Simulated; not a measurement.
# What LaAg (Pm-3m) distorts into

Aim: this structure of LaAg (Pm-3m) is to be tested for unstable modes, and one is followed downhill.

Program: an electronic-structure code. Level of theory: DFT PBEsol, scalar-relativistic, plane waves, PAW; PAW set soft_1. Results are calculated unless marked as measured.

## Step 1: Set-up

Symmetry: Pm-3m, No. 221, cubic system. Conventional cell: a = 3.753 Å, b = 3.753 Å, c = 3.753 Å, α = 90.00°, β = 90.00°, γ = 90.00°. Nearest to La lie 8 Ag at 3.25 Å. Nearest to Ag lie 8 La at 3.25 Å. Farther neighbours are not listed.

## Step 2: Phonons on a q mesh

The cell comes from relaxations at this level that are not shown. Stability and thermal properties need the whole zone. Linear response on a 4×4×4 q mesh gives force constants as far as a supercell of that size would.

input.yaml

```yaml
crystal:
  lattice:
    - [3.7526062995, 0.0, 0.0]
    - [0.0, 3.7526062995, 0.0]
    - [0.0, 0.0, 3.7526062995]
  atoms:
    - { symbol: La, position: [0.5, 0.5, 0.5] }
    - { symbol: Ag, position: [0.0, 0.0, 0.0] }
kpoints:
  mp_grid: { grid: [12, 12, 12] }
hamiltonian:
  xc: pbesol
  pseudopotentials: { kind: paw, paw: { folder: soft_1 }, xc_functional: pbe }
scf:
  occupations: { method: methfessel_paxton, width: 0.2 }
output:
  eigenvalues: true
phonons:
  method: dfpt
  qmesh: [4, 4, 4]
  temperatures: { t_max: 1000, t_step: 50 }
  qpath:
    path:
      - [[0.0, 0.0, 0.0], [0.0, 0.5, 0.0], [0.5, 0.5, 0.0], [0.0, 0.0, 0.0], [0.5, 0.5, 0.5], [0.0, 0.5, 0.0]]
      - [[0.5, 0.5, 0.5], [0.5, 0.5, 0.0]]
    npoints: 10
```

The run is started by

```
$ dft run input.yaml --threads 4 --pin off --max-ram 10240MiB --backend cpu --events-out ev --progress --plain --runs-dir out
```

Numbers of over 12 decimals in the logs are rounded to 6 here.

Log:

```text
Engine: dft, aarch64-unknown-linux-gnu
Pseudopotentials: kind: paw
Pseudopotential: La, paw, valence charge 11, recommended cutoff 420 eV (normal), soft_1/La.paw
Pseudopotential: Ag, paw, valence charge 19, recommended cutoff 420 eV (normal), soft_1/Ag.paw
Functional definition: PBEsol
  exchange = pbesol_x
  correlation = pbesol_c
Crystal: 2 atoms, lattice volume = 52.844 Å³
Basis set: ecut = 420 eV, 1021 PW (Γ), exchange–correlation on 54×54×54 points (8 copies of the dense FFT grid, shifted against one another)
Bands: 19, of which v1, the nominal top of the filled ones, is band 15 counted from 1 (14 counted from 0)
Symmetry: 48 space group operations
k-points: 84 of 1728
Non-local potential: La, projectors of the file, l = 0: 3, l = 1: 2, l = 2: 2, l = 3: 3
Non-local potential: Ag, projectors of the file, l = 0: 3, l = 1: 2, l = 2: 2, l = 3: 1
PAW form: soft (Blöchl's): semilocal exchange-correlation on the pseudo side does not see the compensation charge
PAW frozen core: La, regenerated for the run's functional, and the local potential with it (the file was generated under x = pbe(κ = 0.804, μ = 0.219515), c = pbe(β = 0.066725))
PAW frozen core: Ag, regenerated for the run's functional, and the local potential with it (the file was generated under x = pbe(κ = 0.804, μ = 0.219515), c = pbe(β = 0.066725))
PAW one-centre angular grid: La, 590 points (default); XC on 64 Gauss nodes
PAW one-centre angular grid: Ag, 590 points (default); XC on 64 Gauss nodes
Initial density: superposition of atomic densities (chi_scale 0.1, normalization cell, long waves kept (reshape's long-wave potential 0.00 eV rms))
Initial wavefunctions: pseudopotential atomic-orbital guess
Functional: x = pbesol(κ = 0.804, μ = 0.123457), c = pbesol(β = 0.046)
SCF iter   1: F=—  HF=-13689.247779 eV  |F-HF|=—  |Δ(HF+E_count)|=         —  Δρ=2.43e-1  dr2=5.18e1  ethr=3.10e-3  ⟨swp⟩=5.9  Hψ=21690  notcnv=0  defer=19
automatic band count: the SCF goes on with 23 bands, as 19 were too few: the levels above may hold too much charge
automatic band count: the SCF goes on with 31 bands, as 23 were too few: they end inside the smearing window of the response
preconditioner: auto → Kerker (q_TF=auto, 2.483 Å⁻¹)  [metal: Δε(μ)=0.003 eV  Ē_g=10.339 eV  σ=0.200 eV  W_gap=0.01  n_scr=18 (ndim 8)  ℏωp=22.8 eV  f_vac=0.000  D(μ)=4.92/eV (n_scr^D=80)]
SCF iter   2: F=—  HF=-13686.404333 eV  |F-HF|=—  |Δ(HF+E_count)|=    2.84e0  S|Δr|=    0.00e0  Δρ=1.35e-1  dr2=1.68e1  ethr=3.10e-3  ⟨swp⟩=2.2  Hψ=4969  notcnv=0  defer=275
SCF iter   3: F=—  HF=-13684.868654 eV  |F-HF|=—  |Δ(HF+E_count)|=    1.54e0  S|Δr|=    0.00e0  Δρ=6.24e-2  dr2=3.73e0  ethr=3.10e-3  ⟨swp⟩=2.0  Hψ=4307  notcnv=0  defer=283
SCF iter   4: F=—  HF=-13684.342727 eV  |F-HF|=—  |Δ(HF+E_count)|=   5.26e-1  S|Δr|=    0.00e0  Δρ=2.34e-2  dr2=4.28e-1  ethr=3.10e-3  ⟨swp⟩=2.3  Hψ=4159  notcnv=0  defer=292
SCF iter   5: F=—  HF=-13684.250203 eV  |F-HF|=—  |Δ(HF+E_count)|=   9.25e-2  S|Δr|=    0.00e0  Δρ=9.77e-3  dr2=7.32e-2  ethr=1.43e-3  ⟨swp⟩=2.0  Hψ=4013  notcnv=0  defer=316
SCF iter   6: F=—  HF=-13684.226451 eV  |F-HF|=—  |Δ(HF+E_count)|=   2.38e-2  S|Δr|=    0.00e0  Δρ=2.65e-3  dr2=4.33e-3  ethr=2.44e-4  ⟨swp⟩=2.0  Hψ=4033  notcnv=0  defer=318
SCF iter   7: F=—  HF=-13684.225335 eV  |F-HF|=—  |Δ(HF+E_count)|=   1.12e-3  S|Δr|=    0.00e0  Δρ=1.31e-3  dr2=1.54e-3  ethr=1.44e-5  ⟨swp⟩=2.0  Hψ=4086  notcnv=0  defer=318
SCF iter   8: F=—  HF=-13684.225040 eV  |F-HF|=—  |Δ(HF+E_count)|=   2.96e-4  S|Δr|=    0.00e0  Δρ=5.43e-4  dr2=2.95e-4  ethr=5.12e-6  ⟨swp⟩=1.2  Hψ=2343  notcnv=0  defer=318
SCF iter   9: F=—  HF=-13684.224967 eV  |F-HF|=—  |Δ(HF+E_count)|=   7.33e-5  S|Δr|=    0.00e0  Δρ=7.33e-5  dr2=2.90e-6  ethr=9.84e-7  ⟨swp⟩=2.5  Hψ=2902  notcnv=0  defer=318
SCF iter  10: F=—  HF=-13684.224963 eV  |F-HF|=—  |Δ(HF+E_count)|=   3.79e-6  S|Δr|=    0.00e0  Δρ=2.25e-5  dr2=4.75e-7  ethr=9.66e-9  ⟨swp⟩=2.0  Hψ=3451  notcnv=0  defer=318
SCF iter  11: F=—  HF=-13684.224963 eV  |F-HF|=—  |Δ(HF+E_count)|=   1.06e-7  S|Δr|=    0.00e0  Δρ=7.82e-6  dr2=5.71e-8  ethr=1.58e-9  ⟨swp⟩=1.6  Hψ=2478  notcnv=0  defer=318
SCF iter  12: F=—  HF=-13684.224963 eV  |F-HF|=—  |Δ(HF+E_count)|=   1.54e-8  S|Δr|=    0.00e0  Δρ=8.35e-7  dr2=4.90e-10  ethr=1.90e-10  ⟨swp⟩=2.2  Hψ=2910  notcnv=0  defer=318
SCF iter  13: F=-13684.224963 eV  HF=-13684.224963 eV  |F-HF|=5.46e-12  |Δ(HF+E_count)|=  2.13e-10  S|Δr|=    0.00e0  Δρ=1.10e-7  dr2=6.87e-12  ethr=1.00e-12  ⟨swp⟩=11.7  Hψ=14974  notcnv=0
SCF 1 converged in 13 iterations: F = -13684.224963 eV  dr2 = 6.87e-12
  greatest PAW one-centre occupation: 1.001 electrons in one spin orbital (limit 2), on the Ag atom at site 1 (counted from 0), in its partial waves of l = 0
Initial density: read from a saved state, or passed on in memory by an earlier SCF of this step, an earlier step, the calling program or the single point that the run made first
iter 1 solved again at ethr=2.47e-8 eV; its pass at ethr=3.10e-3 eV (dr2=7.40e-6 eV) is discarded
SCF iter   1: F=—  HF=-13684.224961 eV  |F-HF|=—  |Δ(HF+E_count)|=         —  Δρ=1.44e-7  dr2=5.93e-12  ethr=2.47e-8  ⟨swp⟩=3.9  Hψ=11563  notcnv=0
eigensolver tolerance schedule: the retry pair's looser diagonalisation over-reported the residual by 1249536.14 of it (diagonalisation noise at an unbounded share of the residual, at the tolerance the schedule requests for it); recorded, not acted on — ethr = c·dr2/N_el stays at c = 1.0e-1
preconditioner: auto → Kerker (q_TF=auto, 2.483 Å⁻¹)  [metal: Δε(μ)=0.011 eV  Ē_g=8.929 eV  σ=0.200 eV  W_gap=0.05  n_scr=18 (ndim 8)  ℏωp=22.8 eV  f_vac=0.000  D(μ)=1.97/eV (n_scr^D=18)]
SCF iter   2: F=—  HF=-13684.224963 eV  |F-HF|=—  |Δ(HF+E_count)|=   2.01e-6  S|Δr|=    0.00e0  Δρ=9.60e-8  dr2=3.35e-12  ethr=1.00e-12  ⟨swp⟩=6.1  Hψ=7114  notcnv=0
SCF iter   3: F=-13684.224963 eV  HF=-13684.224963 eV  |F-HF|=3.64e-12  |Δ(HF+E_count)|=  1.82e-12  S|Δr|=    0.00e0  Δρ=5.33e-8  dr2=9.64e-13  ethr=1.00e-12  ⟨swp⟩=1.0  Hψ=3544  notcnv=0
SCF 2 converged in 3 iterations: F = -13684.224963 eV  dr2 = 9.64e-13
phonons: the bands overlap, so this run is a metal and interpolates without the dipole-dipole term. If the crystal is really an insulator or semiconductor, its LO-TO splitting is missing
NSCF: frozen V_eff on 84 k-points
WARN: eigensolver did not converge (k=0): 1 band(s) unlocked after 20 sweeps at ethr=1.46e-12 eV (storage-precision floor; scheduled 1.00e-12 eV) (lowest unlocked band 30, counted from 0; max residual 1.46e-4 eV among the unlocked bands, 1.46e-4 eV over every band; other slots of this pass that fall short are told together in one closing line; warning suppressed until the next SCF loop or pass starts)
WARN: eigensolver did not converge in 2 slots of this pass, the one above among them; of largest residual over every band (k=0): 1 band(s) unlocked (lowest unlocked band 30, counted from 0; max residual 1.46e-4 eV among the unlocked bands, 1.46e-4 eV over every band); of lowest unlocked band (k=0): band 30
NSCF: frozen V_eff on 196 k-points
DFPT response loops at q = (0, 0, 0) (fractional): preconditioner auto → Kerker (q_TF=auto, 2.483 Å⁻¹) (partly filled bands, converged f_vac=0.000); β = 1.00, the filter's whole step (`scf.mixing.beta` (0.50) is not read by the response loops under this deck's `scf.mixing.preconditioner`; to damp them name `kerker` or `kerker_dos`, under which they read `scf.mixing.beta`, and type it under 1.00, their step now; both keys bind the ground state too); Broyden in place of MSR1
NSCF: frozen V_eff on 1176 k-points
DFPT response loops at q = (0, 0, 0.25) (fractional): mixed as the last ones told, above
NSCF: frozen V_eff on 686 k-points
DFPT response loops at q = (0, 0, -0.5) (fractional): mixed as the last ones told, above
NSCF: frozen V_eff on 2016 k-points
DFPT response loops at q = (0, 0.25, 0.25) (fractional): mixed as the last ones told, above
NSCF: frozen V_eff on 1176 k-points
DFPT response loops at q = (0, 0.25, -0.5) (fractional): mixed as the last ones told, above
NSCF: frozen V_eff on 686 k-points
DFPT response loops at q = (0, -0.5, -0.5) (fractional): mixed as the last ones told, above
NSCF: frozen V_eff on 1872 k-points
DFPT response loops at q = (0.25, 0.25, 0.25) (fractional): mixed as the last ones told, above
NSCF: frozen V_eff on 2016 k-points
DFPT response loops at q = (0.25, 0.25, -0.5) (fractional): mixed as the last ones told, above
NSCF: frozen V_eff on 1176 k-points
DFPT response loops at q = (0.25, -0.5, -0.5) (fractional): mixed as the last ones told, above
NSCF: frozen V_eff on 392 k-points
DFPT response loops at q = (-0.5, -0.5, -0.5) (fractional): mixed as the last ones told, above
SCF converged after 13 iterations
Stability not checked: this state was not tested for a lower state beside it, because cold or Methfessel-Paxton smearing, or corrected tetrahedra, fill the levels in a way that the test cannot read (fill_not_monotonic; see scf.lower_state_search)
Free energy (F): -13684.224963 eV
Harris-Foulkes:  -13684.224963 eV  (|F-HF|=5.46e-12)
Internal energy: -13684.227410 eV  (E = F + TS)
E sigma→0 (E₀):  -13684.225575 eV
Entropy (-TS):   0.002447 eV (1.224 meV/atom)
Fermi energy:    13.383075 eV
--- Per-component energies (eV) ---
  E_band       = -339.651831
  E_kinetic    = 653.409223
  E_local      = -3159.399839  (includes V_loc(G=0)·N_el)
  E_nonlocal   = 122.752240
  E_hartree    = 1481.991922
  E_xc         = -300.061808
  E_vxc        = -345.756589  (∫ρ·V_xc dr)
  E_paw        = -9216.412073  (= ΣΔE_a)
  E_vpaw       = -574.641166  (= ΣTr[D̂ρ^β])
  E_aug_tail   = 0.000362  (compensation charges beyond the density's cutoff)
  E_ewald      = -3266.999214
  E_core_change = 0.491776  (= ΣΔE_core)
  E_smearing   = 0.002447  (= −TS)
  E_closure    = -0.000000  (closes the sum)
  Σ components = -13684.224963   (vs F -13684.224963, Δ=0.00e0)
--- Band table (eV; the first three rows and the last of 84) ---
  k-point 0: bands = [... 11 lower, 8.6888, 8.6888, 8.6888, 13.5466, 13.5466, 14.9678, 14.9678, 14.9678, ... 12 higher]
  k-point 1: bands = [... 11 lower, 8.6871, 8.6871, 8.6924, 13.5262, 13.6065, 14.9269, 14.9658, 14.9658, ... 12 higher]
  k-point 2: bands = [... 11 lower, 8.6833, 8.6833, 8.7024, 13.4692, 13.7282, 14.8062, 14.9558, 14.9558, ... 12 higher]
  k-point 83: bands = [... 11 lower, 9.1010, 9.1010, 11.5995, 11.5995, 11.5995, 13.4475, 15.0191, 15.0191, ... 12 higher]
--- Phonons (Γ-DFPT): 2 representative perturbations + reference (Σ response iterations 6) ---
  ASR residual: 2.257e-5 → 0.000e0 eV/Å²; symmetrization residual: 3.629e-6 eV/Å²
  ASR residual per site (eV/Å²): 1.45e-5 2.26e-5
  Γ frequencies (cm⁻¹): 0.00 0.00 0.00 103.69 103.69 103.69
--- Phonons (arbitrary-q DFPT): 10 irreducible q on the 4×4×4 mesh ---
  q = [0.0000, 0.0000, 0.0000] (star 1, of the zone-centre solve; hermiticity 3.02e-6, symmetrization 2.93e-11): -0.00 -0.00 -0.00 103.69 103.69 103.69
  q = [0.0000, 0.0000, 0.2500] (star 6, 4 solved perturbations in 1848 linear systems a pass and spin channel, the states on 588 of 1728 k-point pairs; hermiticity 8.19e-6, symmetrization 6.72e-13): 36.07 36.07 60.27 96.90 96.90 97.51
  q = [0.0000, 0.0000, -0.5000] (star 3, 4 solved perturbations in 1078 linear systems a pass and spin channel, the states on 343 of 1728 k-point pairs; hermiticity 1.09e-13, symmetrization 4.13e-12): 64.70 64.70 70.80 79.50 79.50 99.52
  q = [0.0000, 0.2500, 0.2500] (star 12, 4 solved perturbations in 3108 linear systems a pass and spin channel, the states on 1008 of 1728 k-point pairs; hermiticity 3.66e-6, symmetrization 8.29e-13): 26.50 45.30 72.55 86.64 89.12 103.22
  q = [0.0000, 0.2500, -0.5000] (star 12, 6 solved perturbations on 588 of 1728 k-point pairs; hermiticity 1.54e-6, symmetrization 1.91e-13): 23.75 47.50 57.37 77.40 95.44 106.22
  q = [0.0000, -0.5000, -0.5000] (star 3, 4 solved perturbations in 1078 linear systems a pass and spin channel, the states on 343 of 1728 k-point pairs; hermiticity 4.72e-6, symmetrization 6.76e-13): -23.22 -23.22 53.36 75.33 107.14 107.14
  q = [0.2500, 0.2500, 0.2500] (star 8, 2 solved perturbations on 936 of 1728 k-point pairs; hermiticity 1.97e-6, symmetrization 4.85e-12): 43.39 43.39 55.70 91.94 94.80 94.80
  q = [0.2500, 0.2500, -0.5000] (star 12, 4 solved perturbations in 3108 linear systems a pass and spin channel, the states on 1008 of 1728 k-point pairs; hermiticity 1.47e-6, symmetrization 2.29e-12): 29.66 46.52 68.76 74.27 91.30 102.07
  q = [0.2500, -0.5000, -0.5000] (star 6, 4 solved perturbations in 1848 linear systems a pass and spin channel, the states on 588 of 1728 k-point pairs; hermiticity 4.18e-7, symmetrization 1.35e-12): 34.58 34.58 64.26 72.00 101.17 101.17
  q = [-0.5000, -0.5000, -0.5000] (star 1, 2 solved perturbations on 196 of 1728 k-point pairs; hermiticity 6.57e-14, symmetrization 2.93e-11): 64.76 64.76 64.76 95.70 95.70 95.70
  sum rule: each row above includes the acoustic sum rule's correction from the zone centre's row sums; it moved no ω² by more than (0.24 cm⁻¹)²
  mesh force constants: q→R imaginary residual 3.10e-18; ASR residual 2.257e-5 → 0.000e0 eV/Å²; symmetrization residual 2.220e-15 eV/Å²
  interpolated dispersion: 62 rows × 6 modes
  density of states and harmonic sums: on the 16×16×16 q-mesh, interpolated from the force constants of a 4×4×4 supercell (no non-analytic term)
  largest difference from the sums on the solved wave vectors: F 2.71e-2 eV, S 3.24e-5 and C_V 5.53e-6 eV/K
  zero-point energy: 0.025653 eV/cell   skipped modes (ω ≤ 0): 23, of them read as no rigid motion or as one in doubt: 20 (7.764e-2 modes/cell left out, lowest -23.22 cm⁻¹)   left out of the sums: 1.31e-2 of the cell's modes: C_V's classical limit lies that fraction below 3 k_B per atom; for a crystal, a wire or a layer, F and S can be off by more, and a phonons.interpolated_qmesh denser along its periods is the remedy for the sampling
```

Elapsed: 7.4 min, on 4 threads of Arm Neoverse V2, shared host; peak memory 3.2 GiB; 29 min of CPU time.

Numbers from this step:

```
volume per atom                                         : 26.42 Å³
gap on the k-mesh                                       : 0 eV
sum-rule residual before enforcement                    : 2.26e-5 eV/Å²
lowest frequency on the path                            : -23.22 cm⁻¹
point group                                             : m-3m
highest frequency on the path or at a solved wavevector : 107.1 cm⁻¹
highest optical mode at the zone centre (no LO-TO term) : 103.7 cm⁻¹
lowest optical zone-centre mode                         : 103.7 cm⁻¹
lowest mode on the q mesh (acoustic modes at Γ apart)   : -23.22 cm⁻¹
```

Frequencies (cm⁻¹) solved at each irreducible wavevector; negative means imaginary. Frequencies by wavevector, by row:

| q in reciprocal lattice units | star | mode 1 | mode 2 | mode 3 | mode 4 | mode 5 | mode 6 |
| --- | --- | --- | --- | --- | --- | --- | --- |
| 0 0 0 | 1 | 0 | 0 | 0 | 103.7 | 103.7 | 103.7 |
| 0 0 0.25 | 6 | 36.1 | 36.1 | 60.3 | 96.9 | 96.9 | 97.5 |
| 0 0 -0.5 | 3 | 64.7 | 64.7 | 70.8 | 79.5 | 79.5 | 99.5 |
| 0 0.25 0.25 | 12 | 26.5 | 45.3 | 72.5 | 86.6 | 89.1 | 103.2 |
| 0 0.25 -0.5 | 12 | 23.8 | 47.5 | 57.4 | 77.4 | 95.4 | 106.2 |
| 0 -0.5 -0.5 | 3 | -23.2 | -23.2 | 53.4 | 75.3 | 107.1 | 107.1 |
| 0.25 0.25 0.25 | 8 | 43.4 | 43.4 | 55.7 | 91.9 | 94.8 | 94.8 |
| 0.25 0.25 -0.5 | 12 | 29.7 | 46.5 | 68.8 | 74.3 | 91.3 | 102.1 |
| 0.25 -0.5 -0.5 | 6 | 34.6 | 34.6 | 64.3 | 72 | 101.2 | 101.2 |
| -0.5 -0.5 -0.5 | 1 | 64.8 | 64.8 | 64.8 | 95.7 | 95.7 | 95.7 |

Interpolated from a 4×4×4 q mesh. The phonon branches at the labelled points (cm⁻¹):

| point | branch 1 | branch 2 | branch 3 | branch 4 | branch 5 | branch 6 |
| --- | --- | --- | --- | --- | --- | --- |
| Γ | 0 | 0 | 0 | 104 | 104 | 104 |
| halfway | 36 | 36 | 60 | 97 | 97 | 98 |
| X | 65 | 65 | 71 | 80 | 80 | 100 |
| halfway | 24 | 48 | 57 | 77 | 95 | 106 |
| M | -23 | -23 | 53 | 75 | 107 | 107 |
| halfway | 26 | 45 | 73 | 87 | 89 | 103 |
| Γ | 0 | 0 | 0 | 104 | 104 | 104 |
| halfway | 43 | 43 | 56 | 92 | 95 | 95 |
| R | 65 | 65 | 65 | 96 | 96 | 96 |
| halfway | 30 | 46 | 69 | 74 | 91 | 102 |
| X | 65 | 65 | 71 | 80 | 80 | 100 |
| jump to R | 65 | 65 | 65 | 96 | 96 | 96 |
| halfway | 35 | 35 | 64 | 72 | 101 | 101 |
| M | -23 | -23 | 53 | 75 | 107 | 107 |

The phonon branches as a text plot (rows in cm⁻¹):

```
    104 |**       *******************               ****      ***
     99 |  *******  *     *    **    ***    *   ****    ** ***
     94 |    *     *       ** **    *   **** ********     *
     88 |     *   *          *             **    *   **
     83 |      *           ** *      ***          *    *   *
     77 |       ***********                          *****     **
     72 |     ***            **      ***           **    *  ***
     66 |    *  ***                          ****** ******** *
     61 |   *  * ***       **  *            **  *     *   *
     56 |          ********             *  *     *      *     ***
     50 |     *            **       *    ** *     *  *     *
     45 |    *    *       *  *          ****      ***  *    *
     39 |  *                  * *      *
     34 |   *      **                              *  *      *
     28 | *                  ***     **             **
     23 |  *         *   * **  * * **
     18 |                       *
     12 |**         *     *      * *
      7 |*                                                    *
      1 |                         *
     -4 |             *
    -10 |
    -15 |            *  **                                     *
    -20 |             ***                                       *
         Γ      X      M          Γ            R        X|R     M
```

Symmetry leaves 10 wavevectors to solve. The lowest mode among them, the acoustic zeros apart, lies at q = (0, -0.5, -0.5) and is imaginary, 23.2i cm⁻¹, so the energy falls along it.

## Step 3: The mode frozen in, largest atomic shift 0 Å

The mode followed lies at q = (0, -0.5, -0.5) with frequency 23.2i cm⁻¹ and is 2-fold degenerate, the softest among the wavevectors solved. At small amplitude the distorted cell has space group no. 65 by a symmetry search on the positions. The undistorted cell that holds it gives the zero of energy on the same k mesh.

System of this step: LaAg. The structure is cubic, space group Pm-3m (No. 221). The conventional cell has a = 3.753 Å, b = 3.753 Å, c = 3.753 Å, α = 90.00°, β = 90.00°, γ = 90.00°. Nearest to La lie 8 Ag at 3.25 Å. Nearest to Ag lie 8 La at 3.25 Å. Farther neighbours are not listed.

input.yaml, the sections that differ from step 2:

```yaml
crystal:
  lattice:
    - [-3.7526062995, 0.0, 0.0]
    - [0.0, -3.7526062995, -3.7526062995]
    - [0.0, -3.7526062995, 3.7526062995]
  atoms:
    - { symbol: La, position: [0.5, 0.0, 0.5] }
    - { symbol: La, position: [0.5, 0.5, 0.0] }
    - { symbol: Ag, position: [0.0, 0.5, 0.5] }
    - { symbol: Ag, position: [0.0, 0.0, 0.0] }
kpoints:
  mp_grid: { grid: [12, 8, 8] }
output:
  forces: true
  stress: true
  eigenvalues: true
# hamiltonian, scf: as in step 2
# phonons: removed
```

Log:

```text
[...]
Crystal: 4 atoms, lattice volume = 105.689 Å³
Basis set: ecut = 420 eV, 2045 PW (Γ), exchange–correlation on 54×72×72 points (8 copies of the dense FFT grid, shifted against one another)
Bands: 36, of which v1, the nominal top of the filled ones, is band 30 counted from 1 (29 counted from 0)
Symmetry: 32 space group operations
[...]
k-points: 105 of 768
[...]
k-point 0: bands = [... 26 lower, 9.0886, 10.7172, 13.5457, 13.5466, 14.2439, 14.2439, 14.2640, 14.9516, ... 20 higher]
  k-point 1: bands = [... 26 lower, 9.0503, 10.7327, 13.5471, 13.5945, 13.7142, 14.2773, 14.6258, 14.9148, ... 20 higher]
  k-point 2: bands = [... 26 lower, 8.9411, 10.7324, 13.1784, 13.5594, 13.7375, 14.3574, 14.7109, 14.7144, ... 20 higher]
  k-point 104: bands = [... 26 lower, 10.7168, 10.7168, 14.2439, 14.2439, 14.2464, 14.2464, 14.2664, 14.2664, ... 20 higher]
[key lines of the parts left out:]
SCF converged after 11 iterations
Free energy (F): -27368.447066 eV
Fermi energy:    13.370296 eV
P = ⅓ Tr σ = -0.0033 GPa (-0.033 kbar)
```

The job ended after 9.6 s (4 threads; peak memory 0.74 GiB; 37 s of CPU time).

This step gave:

```
pressure                         : -0.003307 GPa
energy from the undistorted cell : 0 meV/atom
```

The run ends at a pressure of 0.00 GPa.

[end of part 1 of 2]

[Logs are printed without paths, hosts, clocks, repeated set-up lines and the standing remarks that a program may print on its own settings, such as how far it seeks lower states.]

[Hosts, paths, dates, database ids (printed as entryN), source tags and the programs' standing remarks are cut or masked in the printed files.]
